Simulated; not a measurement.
# V_P in BP (F-43m), charge +2, part 2 of 2

Wanted: the geometry of V_P at charge +2 in BP (F-43m), and the states that it brings. We take a cell of 54 host atoms with 1 P taken out.

Plane-wave PAW DFT, r2SCAN; relaxation and single points of a defect supercell at fixed charge in a uniform background.

So far: Set-up; Relaxing the atoms, r2SCAN.

**3. Single point**

Level of this step: plane-wave PAW DFT, r2SCAN; single point of a charged defect supercell on the structure relaxed with r2SCAN; PAW set soft_1.

This run also reports how far each state near the gap is spread, and the spin density at the nuclei.

Contents of qp2_M1.point/input.yaml:

```yaml
crystal:
  checkpoint: "../qp2_M1.relax.run"
  host: checkpoint
total_charge: 2
basis:
  ecutwfc: 500
  xc_grid: 2
hamiltonian:
  xc: r2scan
  pseudopotentials: { kind: paw, paw: { folder: soft_1 } }
kpoints:
  mp_grid: { grid: [2, 2, 2], shift: [0.5, 0.5, 0.5] }
magnetization:
  spin_polarized: true
  initial_magnetization: 1
  spin_locking: { lock_magnetization: hard }
scf:
  occupations: { method: fixed }
  max_iter: 60
output:
  forces: true
  eigenvalues: true
  charged_corrections:
    epsilon: 9.31
    static_epsilon: 9.42
    defect_position: [0.25, 0.583333, 0.583333]
  eigenstates: { localisation: true }
  populations: true
  efg: {}
checkpoint:
  read: "../qp2_M1.relax.run"
  write: "../qp2_M1.point.run"
  compress: false
  write_wavefunctions: false
  write_every: 100000
```

On the command line:

```sh
dft run input.yaml --threads 4 --pin off --max-ram 7536MiB --backend cpu --events-out ev --progress --plain --runs-dir out
```

Numbers of over 12 decimals in the logs are rounded to 6 here.

The log of the run:

```text
[...]
crystal.checkpoint: the structure is that of <dir>, a `relax` run, at its step 6: its result, under r2scan at a charge of 2 e; 53 atoms read, 0 with a starting moment; crystal.structure_sha256 for this input is
[...]
Crystal: 53 atoms, lattice volume = 630.129 Å³
Basis set: ecut = 500 eV, 16049 PW (Γ), exchange–correlation on 144×144×144 points (8 copies of the dense FFT grid, shifted against one another)
Bands: 158, of which v1, the nominal top of the filled ones, is band 105 counted from 1 (104 counted from 0)
Symmetry: 1 space group operations
[...]
k-points: 4 of 8 (time reversal used)
[...]
Stability of the state it starts from, as read at its close in the collinear treatment: not read, because the mixer in use, unlike msr1, does not test its closes by its own steps (another_mixer); its run was given moments
Starting moments: Σ|m| = 1 μB on 53 of 53 sites; this step starts from the density that it was given
[...]
SCF iter   1: F=—  HF=-24003.837673 eV  |F-HF|=—  |Δ(HF+E_count)|=         —  Δρ=6.91e-7 (↑6.91e-7 ↓6.85e-7)  dr2=1.52e-8  dr2_τ=4.36e-11  dr2_m=6.02e-12  M=1.000 μB ∫|m|=1.136 μB  β_m=1.20  ethr=2.31e-11  ⟨swp⟩=3.4  Hψ=2943  notcnv=0
[...]
SCF iter   2: F=-24003.837673 eV  HF=-24003.837673 eV  |F-HF|=3.90e-9  |Δ(HF+E_count)|=   3.04e-9  Δρ=5.39e-7 (↑5.39e-7 ↓5.36e-7)  dr2=9.48e-9  dr2_τ=2.58e-11  dr2_m=1.87e-12  M=1.000 μB ∫|m|=1.136 μB  ethr=7.28e-12  ⟨swp⟩=2.0  Hψ=2132  notcnv=0
SCF 1 converged in 2 iterations: F = -24003.837673 eV  dr2 = 9.48e-9
[...]
this state was not tested for a lower state beside it, because the mixer in use, unlike msr1, does not test its closes by its own steps (another_mixer; see scf.mixing.algorithm and scf.lower_state_search)
SCF converged after 2 iterations
Magnetization: 1.0000 μB (105.0000 up, 104.0000 down)
Absolute magnetization: 1.1385 μB (∫|ρ↑−ρ↓|, with the PAW one-centre terms)
[...]
Per-site moments (μB) at R_I (Å): [(0.00408803, 0.807648), (0.00196391, 0.809397), (0.00282875, 0.806124), [... 50 left out ...]
Free energy (F): -24003.837673 eV
[...]
Internal energy: -24003.837673 eV  (E = F + TS)
E sigma→0 (E₀):  -24003.837673 eV
Fermi energy:    8.380518 (↑ 8.369425, ↓ 8.380518) eV
[...]
--- Forces (eV/Å), atoms counted from 1 ---
  atom   1  B     -0.01217459     0.00577718    -0.00145353
  atom   2  P     -0.00279594     0.00249256    -0.00109858
  [... 1 atom left out ...]
  atom   4  P     -0.00037897    -0.00109241    -0.00627721
  [... 3 atoms left out ...]
  atom   8  P      0.00300622    -0.00126870    -0.00177773
  [... 4 atoms left out ...]
  atom  13  P      0.00087704    -0.00129708     0.00097002
  [... 2 atoms left out ...]
  atom  16  B      0.00723164    -0.00541816    -0.01053029
  [... 8 atoms left out ...]
  atom  25  P      0.00273408    -0.00495913    -0.00358446
  [... 2 atoms left out ...]
  atom  28  B      0.00310740    -0.00266837     0.01187367
  [... 3 atoms left out ...]
  atom  32  B      0.00727434    -0.00053795    -0.00331044
  [... 1 atom left out ...]
  atom  34  B      0.00334410    -0.00301031    -0.00287659
  [... 10 atoms left out ...]
  atom  45  P      0.00293744     0.00950496     0.01228838
  [... 5 atoms left out ...]
  atom  51  P     -0.00749176     0.01105485    -0.00021591
  [... 2 atoms left out ...]
  max |Σ_I F_I| component: 4.07e-3 eV/Å
--- PAW observables at the nuclei: V_zz in 10²¹ V/m², potentials from the cell's mean, atoms counted from 1 ---
  [... 6 lines on atoms farther from the defect left out ...]
  atom   4  P  V_zz =    +1.400911   η = 0.3594   by run symmetry: allowed
            electrostatic potential = -1494.594834 V   contact ρ = 16083.953364 e/Å³   contact ρ_s (e/Å³): all electrons -0.014486, valence -0.010424
  [... 6 lines on atoms farther from the defect left out ...]
  atom   8  P  V_zz =    +1.430886   η = 0.4116   by run symmetry: allowed
[...]
atom  13  P  V_zz =    +1.458734   η = 0.3960   by run symmetry: allowed
[...]
atom  16  B  V_zz =    +3.127975   η = 0.0199   by run symmetry: allowed
[...]
atom  25  P  V_zz =    +1.497160   η = 0.4128   by run symmetry: allowed
[...]
atom  28  B  V_zz =    +3.117225   η = 0.0111   by run symmetry: allowed
[...]
atom  32  B  V_zz =    +3.118425   η = 0.0127   by run symmetry: allowed
[...]
atom  34  B  V_zz =    +2.875142   η = 0.0189   by run symmetry: allowed
[...]
atom  45  P  V_zz =    +1.595810   η = 0.5959   by run symmetry: allowed
[...]
atom  51  P  V_zz =    +1.515153   η = 0.3909   by run symmetry: allowed
[...]
--- Charged-cell corrections in eV (Makov–Payne, q = +2.000 e, ε = 9.310 of the electrons, 9.420 with the ions) ---
[...]
E_corr1          = +1.042146  (monopole, q²α_M/2εL)
  F Makov-Payne    = n/a  (the rows are of the electrons' constant alone; dft place-levels tells what screens the charge)
[...]
--- Band table (eV; the first three rows and the last of 8) ---
[...]
[... further k-points left out ...]
--- Löwdin populations: 53 sites ---
  site symbol       q [e]    m [muB]
     0      B      3.6086     0.0059
     1      P      4.2716     0.0013
  [... 1 atom left out ...]
     3      P      4.2608    -0.0040
  [... 3 atoms left out ...]
     7      P      4.2609    -0.0041
  [... 4 atoms left out ...]
    12      P      4.2607    -0.0036
  [... 2 atoms left out ...]
    15      B      3.3761     0.1689
  [... 8 atoms left out ...]
    24      P      4.2612    -0.0062
  [... 2 atoms left out ...]
    27      B      3.3765     0.1584
  [... 3 atoms left out ...]
    31      B      3.3765     0.1598
  [... 1 atom left out ...]
    33      B      3.4002     0.2535
  [... 10 atoms left out ...]
    44      P      4.2606    -0.0051
  [... 5 atoms left out ...]
    50      P      4.2610    -0.0054
  [... 2 atoms left out ...]
  spilling = 0.008523 (of n_electrons = 209.000000)
```

Elapsed: 46 s, on 4 threads of Intel Xeon Platinum 8259CL at 2.50GHz (Skylake/Cascade Lake), shared host; peak memory 2.9 GiB.

From eigenstates.tsv, first k-point; energies on the run's zero. The participation number counts the atoms that a state is spread over, of 53; bands count from 0.

```tsv
spin	band	energy (eV)	occupation	participation	largest share on	share
down	98	7.348	1.00	44.8	B40	0.03
down	99	7.564	1.00	47.6	B14	0.03
down	100	7.603	1.00	47.7	B26	0.03
down	101	7.678	1.00	44.9	B9	0.04
down	102	8.136	1.00	11.0	B28	0.15
down	103	8.380	1.00	45.5	B9	0.04
down	104	8.437	0.00	45.1	B9	0.04
down	105	10.339	0.00	8.3	B34	0.32
down	106	10.605	0.00	16.6	B28	0.17
down	107	10.616	0.00	17.1	B16	0.20
down	108	10.938	0.00	37.8	B28	0.08
up	99	7.549	1.00	47.1	B14	0.03
up	100	7.562	1.00	47.2	B26	0.04
up	101	7.617	1.00	15.7	B28	0.12
up	102	7.662	1.00	40.0	B34	0.07
up	103	8.349	1.00	44.8	B9	0.04
up	104	8.369	1.00	44.6	B9	0.04
up	105	9.838	0.00	6.5	B34	0.37
up	106	10.313	0.00	9.1	B16	0.29
up	107	10.318	0.00	9.1	B28	0.23
up	108	10.876	0.00	48.6	B16	0.04
up	109	10.882	0.00	48.9	B28	0.04
```

Under r2SCAN at the first k-point of a 2×2×2 shifted mesh, the highest filled state is spin down, spread over 46 of 53 atoms, and the lowest empty one, 0.06 eV above it, is spin down, spread over 45 of 53 atoms.

Valence electrons by atom (Löwdin), nearest atoms first, with the excess over far atoms of the same element, which can also hold differences between inequivalent host sites (the log counts sites from 0):

```tsv
atom	distance from the centre (Å)	electrons	excess
B34	2.23	3.400	-0.188
B32	2.24	3.376	-0.212
B16	2.24	3.376	-0.212
B28	2.25	3.376	-0.212
P8	3.20	4.261	-0.008
P13	3.20	4.261	-0.009
P45	3.20	4.261	-0.009
P4	3.20	4.261	-0.008
```

The largest moments in the atoms' spheres: B34 0.08, B16 0.06, B32 0.05, B28 0.05, B9 0.01, B24 0.01 μB.

Contact couplings A = (2/3) μ0 ge μB gN μN ρs / (2S h), for each element's most abundant magnetic isotope:

```tsv
atom	isotope	distance from the centre (Å)	contact spin density (e/Å³)	A (MHz)
B34	11B	2.23	0.204	43.3
B16	11B	2.24	0.188	39.9
B32	11B	2.24	0.174	37.0
B28	11B	2.25	0.172	36.6
B52	11B	4.94	0.0772	16.4
B30	11B	4.94	0.0769	16.4
B22	11B	4.95	0.0769	16.3
P15	31P	3.21	-0.0568	-15.3
P11	31P	3.21	-0.0564	-15.1
P27	31P	3.21	-0.0539	-14.5
```

From the caveats of place-levels on the r2SCAN run of this state at a 2×2×2 shifted mesh, each cut to its opening words:

- charge +2 (1 μB): it parts from the run at its places by a charge that spreads by about 1.4 Å along one vector (1.4 Å or more is wide), by its potential at epsilon 9.31, taken [...]
- charge +2 (1 μB): a band-filling correction moves a carrier to the host's band edge, which changes its energy by -0.633 eV
- charge +2 (1 μB): its alignment with the host at atomic sites is doubtful: the mean over the far sites moves by -0.2511 eV from their farther parts to their nearer, more than [...]
- charge +2 (1 μB): flagged: stability check not made

**4. Outcome**

```yaml
charge: +2
total_moment: 1.00 μB, locked in the input
energy_gained_in_the_first_finished_relaxation_of_this_state_as_set_up: 2.44 eV, from the randomly displaced start
largest_displacement_from_the_ideal_sites: 0.29 Å
atoms_nearest_to_the_centre: B 2.23, B 2.24, B 2.24, B 2.25, P 3.20, P 3.20, P 3.20, P 3.20, P 3.21, P 3.21, P 3.21, P 3.21, P 3.21, P 3.21 Å
highest_filled_state_at_the_first_k_point: spin down, spread over 46 of 53 atoms
lowest_empty_state_at_the_first_k_point: 0.06 eV above it, spin down, spread over 45 of 53 atoms
```

What this shows: At charge +2 the cell relaxes by 2.44 eV from its start (a figure that depends in part on that start) in its first finished relaxation; after the last one (r2SCAN) atoms stand up to 0.29 Å from the ideal sites; at the first k-point the highest filled state is spread over 46 of 53 atoms and the lowest empty one lies 0.06 eV above it. place-levels (r2SCAN) holds charge +2 at 1 μB, and puts (+3/+2) at -0.03 eV (with band filling) (no change of the lowest state) and (+2/+1) at -0.17 eV (with band filling) (no change of the lowest state) above the valence top, with a gap of 1.41 eV. The energy fell by 2.438 eV from the randomly displaced start; against the sites as typed, B28 ends farthest off, by 0.29 Å, once the mean shift is taken out. Against a neutral run at the same places, place-levels reads the difference in charge as wide (1.41 Å where it is widest against the cell, wide from 1.36 Å); the carrier so read can be that of either run. Under r2SCAN at a 2×2×2 shifted mesh, the place-levels run that reads this state adds a band-filling term of -0.63 eV, which it does where it finds carriers beyond a band edge of the host. Under r2SCAN the spin or a carrier reads as spread out; as far as it is, those hyperfine couplings shrink as the cell grows and aren't those of a centre alone. What this leaves open: r2SCAN makes the gap too small and tends to spread out bound carriers.

[Logs are printed without paths, hosts, clocks, repeated set-up lines and the standing remarks that a program may print on its own settings, such as how far it seeks lower states.]

[Hosts, paths, dates, database ids (printed as entryN), source tags and the programs' standing remarks are cut or masked in the printed files.]

[A defect's name tells the site on which it was built; relaxed atoms can leave that site.]

[For some hosts the program warned that the k-mesh of the response run may be too coarse for force constants and the static dielectric constant; such warnings are not shown here.]
